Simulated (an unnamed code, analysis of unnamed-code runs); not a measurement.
# monolayer As2S3 with a H adatom (on top): binding, spin and levels, part 2 of 3

What does the H adatom (on top) do on monolayer As2S3: height, moment, energy and levels? Model: a cell of 30 host atoms with 1 H put in.

unnamed code; plane-wave PAW DFT, PBEsol; supercells relaxed in a periodic cell with vacuum, the primitive cell and the final single points with the Coulomb interaction cut along the normal.

So far. Step 4 (Band edges against the vacuum level): The band edges were searched for over the zone, on the density of this mesh. The valence top lies 5.78 eV and the conduction bottom 3.82 eV below the vacuum level: a gap of 1.96 eV.

### 5. Relaxing the neutral defect

Level of this step: plane-wave PAW DFT, PBEsol, fully periodic cell with vacuum; relaxation of a defect in a monolayer at fixed charge, a uniform background where charged (unnamed code).

Atoms start from random displacements, so no symmetry is imposed. The relaxation runs in a plain periodic cell, 22 Å high against 37 Å with the cut-off, with 19 Å between the perfect sheet and its image; that is cheaper, but a defect with a dipole feels the field of its images there. The electron count is odd, and the moment is held at 1 μB.

q0_M1.relax_smeared/input.yaml

```yaml
crystal:
  lattice:
    - [12.47271434, 0.07548953, 0.0]
    - [-0.06519543, 11.36740051, 0.0]
    - [0.0, 0.0, 22.0]
  atoms:
    - { symbol: As, position: [-0.00160039, -7.519e-05, 0.47041771] }
    - { symbol: As, position: [0.16506628, 0.49992481, 0.52958229] }
    - { symbol: As, position: [0.16512189, 0.78039238, 0.52967962] }
    - { symbol: As, position: [-0.00154477, 0.28039238, 0.47032038] }
    - { symbol: S, position: [0.11782628, 0.85846287, 0.43940901] }
    - { symbol: S, position: [0.28449295, 0.35846287, 0.56059099] }
    - { symbol: S, position: [0.28451155, 0.92182337, 0.56068598] }
    - { symbol: S, position: [0.11784488, 0.42182337, 0.43931402] }
    - { symbol: S, position: [0.105164, 0.14015657, 0.51562712] }
    - { symbol: S, position: [0.27183067, 0.64015657, 0.48437288] }
    - { symbol: As, position: [0.33173294, -7.519e-05, 0.47041771] }
    - { symbol: As, position: [0.49839961, 0.49992481, 0.52958229] }
    - { symbol: As, position: [0.49845523, 0.78039238, 0.52967962] }
    - { symbol: As, position: [0.33178856, 0.28039238, 0.47032038] }
    - { symbol: S, position: [0.45115962, 0.85846287, 0.43940901] }
    - { symbol: S, position: [0.61782628, 0.35846287, 0.56059099] }
    - { symbol: S, position: [0.61784488, 0.92182337, 0.56068598] }
    - { symbol: S, position: [0.45117822, 0.42182337, 0.43931402] }
    - { symbol: S, position: [0.43849733, 0.14015657, 0.51562712] }
    - { symbol: S, position: [0.605164, 0.64015657, 0.48437288] }
    - { symbol: As, position: [0.66506628, -7.519e-05, 0.47041771] }
    - { symbol: As, position: [0.83173294, 0.49992481, 0.52958229] }
    - { symbol: As, position: [0.83178856, 0.78039238, 0.52967962] }
    - { symbol: As, position: [0.66512189, 0.28039238, 0.47032038] }
    - { symbol: S, position: [0.78449295, 0.85846287, 0.43940901] }
    - { symbol: S, position: [0.95115962, 0.35846287, 0.56059099] }
    - { symbol: S, position: [0.95117822, 0.92182337, 0.56068598] }
    - { symbol: S, position: [0.78451155, 0.42182337, 0.43931402] }
    - { symbol: S, position: [0.77183067, 0.14015657, 0.51562712] }
    - { symbol: S, position: [0.93849733, 0.64015657, 0.48437288] }
    - { symbol: H, position: [0.61821, 0.36318, 0.61967145] }
basis:
  ecutwfc: 420
  xc_grid: 2
hamiltonian:
  xc: pbesol
kpoints:
  mp_grid: { grid: [1, 1, 1] }
magnetization:
  spin_polarized: true
  initial_magnetization: 1
  spin_locking: { lock_magnetization: hard }
scf:
  occupations: { method: fermi_dirac, width: 0.01 }
  max_iter: 60
output:
  forces: true
relax:
  f_tol: 0.03
  max_steps: 80
  random_displacement: { amplitude: 0.03, seed: 1651 }
```

Started as:

```
dft run input.yaml --threads 4 --pin off --max-ram 10362MiB --backend cpu --events-out ev --progress --plain --runs-dir out
```

Numbers of over 12 decimals in the logs are rounded to 6 here.

The program printed:

```text
[...]
Crystal: 31 atoms, lattice volume = 3119.320 Å³
Basis set: ecut = 420 eV, 60901 PW (Γ), exchange–correlation on 180×160×300 points (8 copies of the dense FFT grid, shifted against one another)
Bands: 176, of which v1, the nominal top of the filled ones, is band 145 counted from 1 (144 counted from 0)
Symmetry: 1 space group operations
k-points: 1
[...]
Starting moments: Σ|m| = 1 μB on 31 of 31 sites
[...]
SCF iter   1: F=—  HF=-73704.451620 eV  |F-HF|=—  |Δ(HF+E_count)|=         —  Δρ=9.30e-3 (↑9.17e-3 ↓9.30e-3)  dr2=1.33e1  dr2_m=7.04e-2  M=1.000 μB ∫|m|=1.024 μB  β_m=0.30  ethr=3.10e-3  ⟨swp⟩=6.0  Hψ=1363  notcnv=0
[...]
spin=Collinear: Resta preconditioning applied to the charge; magnetization (m = ρ↑ − ρ↓) channel mixes plain (no charge-response kernel on spin).
SCF iter   2: F=—  HF=-73701.612352 eV  |F-HF|=—  |Δ(HF+E_count)|=    2.84e0  Δρ=5.59e-3 (↑5.57e-3 ↓5.59e-3)  dr2=2.90e0  dr2_m=3.73e-2  M=1.000 μB ∫|m|=1.029 μB  β_m=0.41  ethr=3.10e-3  ⟨swp⟩=3.0  Hψ=490  notcnv=0  defer=46
[...]
SCF iter  11: F=-73701.017236 eV  HF=-73701.017236 eV  |F-HF|=1.69e-8  |Δ(HF+E_count)|=   1.07e-6  Δρ=1.57e-6 (↑1.57e-6 ↓1.45e-6)  dr2=2.45e-7  dr2_m=3.58e-8  M=1.000 μB ∫|m|=1.125 μB  ethr=4.15e-10  ⟨swp⟩=3.0  Hψ=763  notcnv=0
SCF 1 converged in 11 iterations: F = -73701.017236 eV  dr2 = 2.45e-7
[...]
relax step   1: F+E_penalty+E_count = -73701.01723616 eV  Δ(F+E_penalty+E_count) = +0.000e0 eV  max|allowed force component| = 3.099e0 eV/Å  Δτ_max = 0.0000 Å  (11 SCF iters, dr2 threshold 2.25e-5 eV, accepted)
[...]
relax step   2: F+E_penalty+E_count = -73701.69234174 eV  Δ(F+E_penalty+E_count) = -6.751e-1 eV  max|allowed force component| = 1.572e0 eV/Å  Δτ_max = 0.1945 Å  (8 SCF iters, dr2 threshold 1.00e-4 eV, accepted)
relax step   3: F+E_penalty+E_count = -73702.00104497 eV  Δ(F+E_penalty+E_count) = -3.087e-1 eV  max|allowed force component| = 1.236e0 eV/Å  Δτ_max = 0.1948 Å  (9 SCF iters, dr2 threshold 1.00e-4 eV, accepted)
relax step   4: F+E_penalty+E_count = -73702.17470065 eV  Δ(F+E_penalty+E_count) = -1.737e-1 eV  max|allowed force component| = 4.943e-1 eV/Å  Δτ_max = 0.2000 Å  (9 SCF iters, dr2 threshold 1.00e-4 eV, accepted)
relax step   5: F+E_penalty+E_count = -73702.13571976 eV  Δ(F+E_penalty+E_count) = +3.898e-2 eV  max|allowed force component| = 2.883e-1 eV/Å  Δτ_max = 0.1909 Å  (9 SCF iters, dr2 threshold 3.91e-5 eV, rejected (line search))
relax step   6: F+E_penalty+E_count = -73702.22545829 eV  Δ(F+E_penalty+E_count) = -5.076e-2 eV  max|allowed force component| = 1.066e-1 eV/Å  Δτ_max = 0.0954 Å  (12 SCF iters, accepted)
relax step   7: F+E_penalty+E_count = -73702.23380924 eV  Δ(F+E_penalty+E_count) = -8.351e-3 eV  max|allowed force component| = 4.107e-2 eV/Å  Δτ_max = 0.0434 Å  (11 SCF iters, accepted)
[...]
relax step   8: F+E_penalty+E_count = -73702.23518286 eV  Δ(F+E_penalty+E_count) = -1.374e-3 eV  max|allowed force component| = 1.776e-2 eV/Å  Δτ_max = 0.0376 Å  (10 SCF iters, accepted)
SCF converged after 10 iterations
Stability checked in part: among states of this total moment the steps that led to this state did not find it unstable. No probe was made; neither looks for a lower state of another moment (fixed_total_moment; see scf.lower_state_search)
Magnetization: 1.0000 μB (145.0000 up, 144.0000 down)
Absolute magnetization: 1.1101 μB (∫|ρ↑−ρ↓|, with the PAW one-centre terms)
[...]
Per-site moments (μB) at R_I (Å): [(0.00126758, 0.929934), (0.000497246, 0.929037), (0.000562256, 0.928154), [... 28 left out ...]
Free energy (F): -73702.235183 eV
[...]
Internal energy: -73702.235183 eV  (E = F + TS)
E sigma→0 (E₀):  -73702.235183 eV
Fermi energy:    -2.093814 (↑ -1.715988, ↓ -2.552268) eV
[...]
--- Forces (eV/Å), atoms counted from 1 ---
  atom   1  As     0.00107250    -0.00360237     0.00047681
  atom   2  As    -0.00950582    -0.00057805     0.00432857
  atom   3  As    -0.00655803    -0.00425139     0.00206355
  atom   4  As    -0.00308176     0.00572392    -0.00397668
  atom   5  S      0.00514417    -0.00201613    -0.00019748
  atom   6  S     -0.00353104     0.00029737    -0.00327907
  atom   7  S      0.00209608    -0.00038922    -0.00451080
  atom   8  S      0.00884556     0.00280515     0.00175263
  atom   9  S     -0.00095655    -0.00241716    -0.00006341
  atom  10  S      0.00596411     0.00167342    -0.00017200
  atom  11  As     0.00176688    -0.00400709     0.00786172
  atom  12  As    -0.01497760     0.00779108    -0.00839393
  atom  13  As    -0.00498427     0.00774771     0.00050814
  atom  14  As    -0.00005305     0.00177209     0.00387043
  atom  15  S      0.00255255    -0.00313948    -0.00154045
  atom  16  S      0.01153049    -0.01545519    -0.00729137
  atom  17  S      0.00783426     0.00207146    -0.00355573
  atom  18  S      0.00631914     0.00295452     0.00731063
  atom  19  S     -0.00294987    -0.00085227    -0.00786212
  atom  20  S     -0.00366197    -0.00185567    -0.00122962
  atom  21  As    -0.00787566     0.00560220    -0.01104945
  atom  22  As     0.00025421    -0.00355172    -0.00504652
  atom  23  As     0.00556989     0.00204138    -0.00179534
  atom  24  As    -0.01776073     0.00037119     0.00111306
  atom  25  S     -0.00583867    -0.00056955     0.01124253
  atom  26  S      0.00073676    -0.00647932     0.00322565
  atom  27  S     -0.00161780     0.00416954    -0.00118058
  atom  28  S      0.00587483     0.00310760     0.00671289
  atom  29  S      0.01020133    -0.00292675     0.00376326
  atom  30  S      0.00106410    -0.00066927     0.00621700
  atom  31  H      0.00652917     0.00462735     0.00070258
  max |Σ_I F_I| component: 4.91e-6 eV/Å
--- Relaxed structure (8 steps of the walk, 7 accepted, 0 SCFs on fresh bases) ---
  F+E_penalty+E_count = -73702.23518286 eV   max|allowed force component| = 1.776e-2 eV/Å
  atoms:
    - { symbol: As, position: [-0.002790, -0.003470, 0.468534] }
    - { symbol: As, position: [0.165649, 0.496982, 0.531216] }
    - { symbol: As, position: [0.163746, 0.779553, 0.530611] }
    - { symbol: As, position: [-0.001379, 0.279643, 0.468129] }
    - { symbol: S, position: [0.116388, 0.853151, 0.439540] }
    - { symbol: S, position: [0.284799, 0.354800, 0.561278] }
    - { symbol: S, position: [0.280686, 0.923570, 0.560650] }
    - { symbol: S, position: [0.117413, 0.422842, 0.440308] }
    - { symbol: S, position: [0.101813, 0.137703, 0.513945] }
    - { symbol: S, position: [0.269699, 0.638313, 0.485779] }
    - { symbol: As, position: [0.330807, -0.002008, 0.469979] }
    - { symbol: As, position: [0.493403, 0.505874, 0.536634] }
    - { symbol: As, position: [0.501417, 0.785437, 0.532598] }
    - { symbol: As, position: [0.336924, 0.281133, 0.470875] }
    - { symbol: S, position: [0.448875, 0.854273, 0.441265] }
    - { symbol: S, position: [0.608540, 0.367074, 0.574002] }
    - { symbol: S, position: [0.621317, 0.929341, 0.558549] }
    - { symbol: S, position: [0.462681, 0.420033, 0.446421] }
    - { symbol: S, position: [0.438330, 0.136924, 0.514787] }
    - { symbol: S, position: [0.602919, 0.640763, 0.488846] }
    - { symbol: As, position: [0.667068, -0.005025, 0.465281] }
    - { symbol: As, position: [0.828878, 0.494308, 0.531136] }
    - { symbol: As, position: [0.829795, 0.778256, 0.529754] }
    - { symbol: As, position: [0.681202, 0.265761, 0.445125] }
    - { symbol: S, position: [0.784230, 0.849687, 0.437568] }
    - { symbol: S, position: [0.947900, 0.352500, 0.559244] }
    - { symbol: S, position: [0.948491, 0.921249, 0.559219] }
    - { symbol: S, position: [0.785677, 0.422402, 0.436868] }
    - { symbol: S, position: [0.773935, 0.140138, 0.505527] }
    - { symbol: S, position: [0.934641, 0.635456, 0.486067] }
    - { symbol: H, position: [0.607463, 0.420567, 0.629589] }
```

The job ended after 4 min (4 threads of Arm Neoverse V1, shared host; peak memory 3.5 GiB; 16 min of CPU time).

In the next tables energies count from the displaced start, and moves from the positions in the input.

The steps of the relaxation:

```csv
step,energy less that of the first step (eV),largest force component (eV/Å)
1,0.0000,3.0993
2,-0.6751,1.5722
3,-0.9838,1.2362
4,-1.1575,0.4943
5,-1.1185,0.2883
6,-1.2082,0.1066
7,-1.2166,0.0411
8,-1.2179,0.0178
```

Relaxation step 5 was tried and not accepted.

The atoms that moved most (Å, from the sites as typed, ahead of the random displacement, the mean shift of all atoms taken out):

```csv
atom,dx,dy,dz,length
H31,-0.132,0.648,0.218,0.697
As24,0.207,-0.169,-0.554,0.615
S16,-0.111,0.094,0.295,0.329
S29,0.032,-0.003,-0.222,0.224
S18,0.149,-0.023,0.157,0.217
As12,-0.057,0.064,0.155,0.177
As21,0.031,-0.060,-0.113,0.131
S25,0.003,-0.103,-0.040,0.111
```

The relaxed structure:

```xyz
31
Lattice="12.4727 0.0755 0.0000 -0.0652 11.3674 0.0000 0.0000 0.0000 22.0000" Properties=species:S:1:pos:R:3
As   -0.0346   -0.0397   10.3077
As    2.0337    5.6619   11.6867
As    1.9915    8.8739   11.6734
As   -0.0354    3.1787   10.2988
S     1.3961    9.7069    9.6699
S     3.5291    4.0547   12.3481
S     3.4407   10.5198   12.3343
S     1.4369    4.8155    9.6868
S     1.2609    1.5730   11.3068
S     3.3223    7.2763   10.6871
As    4.1262    0.0021   10.3395
As    6.1211    5.7877   11.8059
As    6.2028    8.9662   11.7172
As    4.1840    3.2212   10.3592
S     5.5430    9.7447    9.7078
S     7.5662    4.2186   12.6280
S     7.6889   10.6111   12.2881
S     5.7435    4.8096    9.8213
S     5.4582    1.5896   11.3253
S     7.4783    7.3293   10.7546
As    8.3205   -0.0068   10.2362
As   10.3061    5.6816   11.6850
As   10.2991    8.9094   11.6546
As    8.4791    3.0724    9.7928
S     9.7261    9.7179    9.6265
S    11.7999    4.0786   12.3034
S    11.7702   10.5438   12.3028
S     9.7720    4.8609    9.6111
S     9.6439    1.6514   11.1216
S    11.6161    7.2940   10.6935
H     7.5493    4.8266   13.8510
```

With the common shift of the atoms taken out, the largest displacement is 0.70 Å, and the sheet with its defect is 1.57 Å thicker than the perfect one.

The adatom ends 1.22 Å above the sheet's highest atom, with S16 at 1.37 Å, As12 at 2.67 Å, As22 at 3.61 Å and S20 at 3.98 Å nearest.

(Part 2 of 3 ends here.)

[Logs are printed without paths, hosts, clocks, repeated set-up lines and the standing remarks that a program may print on its own settings, such as how far it seeks lower states.]

[Hosts, paths, dates, database ids (printed as entryN), source tags and the programs' standing remarks are cut or masked in the printed files.]

[Maps of the electrostatic potential energy from the unnamed code leave out the sawtooth potential of an applied field or a dipole correction, so their vacuum need not be flat.]
